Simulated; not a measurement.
# LaN: complex band structure, part 3 of 3

Wanted: the complex bands of LaN across its gap.

PBE DFT, plane waves, PAW files (the session's first sound run).

So far, gap on path (eV): step 2 (band edges, PBE) 1.09; step 6 (LDA) 0.978.

## Step 7: Complex bands at another level (continued)

Level of this step: LDA DFT, plane waves, PAW files; complex bands by layer matching along the plane's normal.

K parallel (-0.3333, 0.3333); values up to 1.5 1/Å, a degenerate pair printed once or twice; energies at which all values exceed this have no row. Table of Im kz of the slowest decaying states by energy, zero at the highest filled level on the SCF mesh:

```tsv
energy (eV)	decay 1 (Å⁻¹)	decay 2 (Å⁻¹)	decay 3 (Å⁻¹)	decay 4 (Å⁻¹)
-1.00	0.107	0.107	0.490	0.490
-0.79	0.169	0.169	0.555	0.555
-0.58	0.202	0.202	0.596	0.596
-0.37	0.225	0.225	0.623	0.623
-0.16	0.241	0.643	0.643	0.787
-0.02	0.249	0.652	0.754	0.930
0.05	0.121	0.252	0.657	0.736
0.26	0.260	0.273	0.666	0.666
0.47	0.266	0.371	0.606	0.673
0.68	0.268	0.268	0.487	0.676
0.89	0.268	0.474	0.677	0.677
1.10	0.266	0.266	0.448	0.676
1.31	0.262	0.262	0.401	0.658
1.52	0.256	0.256	0.501	0.600
1.73	0.246	0.246	0.531	0.540
1.94	0.234	0.234	0.439	0.567
```

K parallel (-0.3333, 0.3333). The Re kz of states that move upwards, channel 1 by energy, zero at the highest filled level on the SCF mesh:

```tsv
energy (eV)	Re kz of states that move upwards, channel 1 (Å⁻¹)
-1.00	0.458
-0.86	0.515
-0.72	-0.490
-0.58	-0.432
-0.44	-0.370
-0.30	-0.302
-0.16	-0.218
-0.02	-0.0751
0.12	-
0.26	-
0.40	-
0.54	-
0.68	-
0.82	-
0.96	-
1.10	-
1.24	-
1.38	-
1.52	0.0744
1.66	0.304
1.80	0.431
1.94	-0.515
```

At the listed wavevectors the last open channel is at -0.02 eV and the next at +1.03 eV on the grid. At +0.47 eV, the grid energy nearest the filling level (the middle of the gap on the SCF mesh), the slowest state at the listed wavevectors decays with κ = 0.185 Å⁻¹, its amplitude falling by e over 5.4 Å; the first such run, plane (001), gave 0.197 Å⁻¹ over as many of its listed wavevectors.

## Step 8: A check of the settings

This step: PBE DFT, plane waves, PAW files; complex bands by layer matching along the plane's normal; changed: basis.ecutwfc = "250 eV", hamiltonian.xc = "rpbe", scf.mixing.preconditioner = "local_kerker".

This run repeats an earlier one, its twin (the complex run, plane (001)), with three settings changed (hamiltonian.xc, scf.mixing.preconditioner, basis.ecutwfc; files written aside). It is meant to test how much rests on the functional, whether the numerical route changes the result or only the time and whether the cutoff is converged. Where the input is shown as a difference, that is against the step before, not the twin.

input.yaml reads:

```yaml
crystal:
  lattice:
    - [4.136222531, 0.0, 0.0]
    - [2.0681112655, 3.5820737876, 0.0]
    - [0.0, 0.0, 5.9225931]
  atoms:
    - { symbol: La, position: [0.3333333333, 0.3333333333, 0.99754766] }
    - { symbol: La, position: [0.6666666667, 0.6666666667, 0.49754766] }
    - { symbol: "N", position: [0.3333333333, 0.3333333333, 0.41245234] }
    - { symbol: "N", position: [0.6666666667, 0.6666666667, 0.91245234] }
kpoints:
  mp_grid: { grid: [6, 6, 4] }
scf:
  occupations: { method: fixed }
  mixing: { preconditioner: local_kerker }
hamiltonian:
  xc: rpbe
output:
  eigenvalues: true
  transmission:
    leads: [[0, 0]]
    kpoints: [[0.0, 0.0], [-0.3333, 0.3333], [0.5, 0.0]]
    e_range: [-1.0, 2.09]
    de: 0.08
basis:
  ecutwfc: "250 eV"
```

Launch:

```
$ dft run input.yaml --threads 2 --pin off --max-ram 4096MiB --backend cpu --events-out ev --progress --plain --runs-dir out
```

Numbers of over 12 decimals in the logs are rounded to 6 here.

What it wrote:

```text
Warning: basis.ecutwfc = 250 eV is below the records' recommended 420 eV, and the density's cutoff is lower with it unless basis.ecutrho_ratio is high enough to keep the records' density cutoff: compare with a run at a higher cutoff
[...]
Crystal: 4 atoms, lattice volume = 87.751 Å³
Basis set: ecut = 250 eV, 783 PW (Γ)
Bands: 20, of which v1, the nominal top of the filled ones, is band 16 counted from 1 (15 counted from 0)
Symmetry: 12 space group operations
[...]
k-points: 21 of 144 (time reversal used)
[...]
SCF iter   1: F=—  HF=-13293.332291 eV  |F-HF|=—  |Δ(HF+E_count)|=         —  Δρ=2.18e-2  dr2=1.78e-1  ethr=1.77e-3  ⟨swp⟩=4.0  Hψ=1789  notcnv=0  defer=30
[...]
SCF iter   7: F=-13293.334451 eV  HF=-13293.334451 eV  |F-HF|=2.00e-9  |Δ(HF+E_count)|=   6.60e-8  Δρ=1.23e-6  dr2=2.18e-9  ethr=1.65e-10  ⟨swp⟩=1.0  Hψ=1210  notcnv=0
SCF 1 converged in 7 iterations: F = -13293.334451 eV  dr2 = 2.18e-9
[...]
transmission: 8 of 24 steps passed
transmission: 16 of 24 steps passed
transmission: 24 of 24 steps passed
SCF converged after 7 iterations
Free energy (F): -13293.334451 eV
[...]
Internal energy: -13293.334451 eV  (E = F + TS)
E sigma→0 (E₀):  -13293.334451 eV
Fermi energy:    9.744445 eV
[...]
--- Band table (eV; the first three rows and the last of 21) ---
  k-point 0: bands = [... 12 lower, 8.0106, 8.0106, 8.2533, 9.2045, 10.9674, 12.5368, 12.5368, 12.9991]
  k-point 1: bands = [... 12 lower, 7.8158, 7.8497, 7.8497, 8.6025, 11.4472, 12.7152, 12.7548, 12.7548]
  k-point 2: bands = [... 12 lower, 7.5867, 7.5867, 7.8334, 7.8334, 12.1424, 12.1424, 13.0917, 13.0917]
  k-point 20: bands = [... 12 lower, 8.3831, 8.3831, 8.9274, 8.9274, 11.8050, 11.8050, 13.2282, 13.2282]
--- Transmission ---
  basis      : 85 plane waves across, 8 finite elements along
  points     : 3, as listed
[...]
crystal 0  : N2La2, at the sites [0, 0], period 5.9226 Å: whole cells are its period
[...]
channels       : 0.000000e0 a spin
[...]
slowest decay  : 0.2047 /Å at (0.0000, 0.0000)
```

Run time: 5.5 s. Hardware: 2 threads of Arm Neoverse V2, shared host; peak memory 0.3 GiB; 7.3 s of CPU time.

Residual by cycle:

cycle, log10 residual and a bar from the least value:
```
        1       -0.7 ##############################
        2       -1.5 ###########################
        3       -2.3 ########################
        4       -3.9 ##################
        5       -5.8 ###########
        6       -7.3 #####
        7       -8.7
```

The run finished with changed settings (basis.ecutwfc = "250 eV", hamiltonian.xc = "rpbe" and scf.mixing.preconditioner = "local_kerker"); it serves as a test.

The least decay constant is 0.205 Å⁻¹ against 0.198 Å⁻¹ in the twin: a change of +4 %, at 0.42 times the CPU time.

The two runs compared:

```tsv
quantity	this run	sound run	difference
Fermi energy (eV)	9.7444	9.5747	0.170
gap on the k-mesh (eV)	1.2229	1.0937	0.129
level to which the leads are filled (eV from the Fermi level)	0.61145	0.54685	0.0646
decay constant at the filling level, zone centre (Å⁻¹)	0.20465	0.19748	0.00717
decay constant at the filling level, slowest listed point (Å⁻¹)	0.2047	0.1975	0.00720
```

The two runs differ clearly in the gap on the k-mesh: 1.22 eV against 1.09 eV.

## Step 9: Summary of results

```
band gap                                         : 1.09 eV
least decay constant at mid-gap, normal to (001) : 0.198 Å⁻¹
least decay constant at mid-gap, normal to (100) : 0.233 Å⁻¹
least decay constant on a mesh, normal to (001)  : 0.194 Å⁻¹
least decay constant, LDA                        : 0.185 Å⁻¹
```

What this shows: With PBE, the slowest decay at the wavevectors tried is κ = 0.198 Å⁻¹, normal to (001). Through such a film the transmission near mid-gap falls as exp(−2κd), a factor of ten every 5.8 Å. The decay depends on direction: 1.2 times faster normal to (100). A free electron under a barrier of half the gap would need a mass of 0.27 mₑ to decay at this rate. With LDA the gap goes from 1.09 to 0.978 eV and the decay constant, over the first 2 listed wavevectors, from 0.197 to 0.185 Å⁻¹. A semilocal functional narrows gaps, so real decay constants are likely larger.

[Logs are printed without paths, hosts, clocks, repeated set-up lines and the standing remarks that a program may print on its own settings, such as how far it seeks lower states.]

[Hosts, paths, dates, database ids (printed as entryN), source tags and the programs' standing remarks are cut or masked in the printed files.]
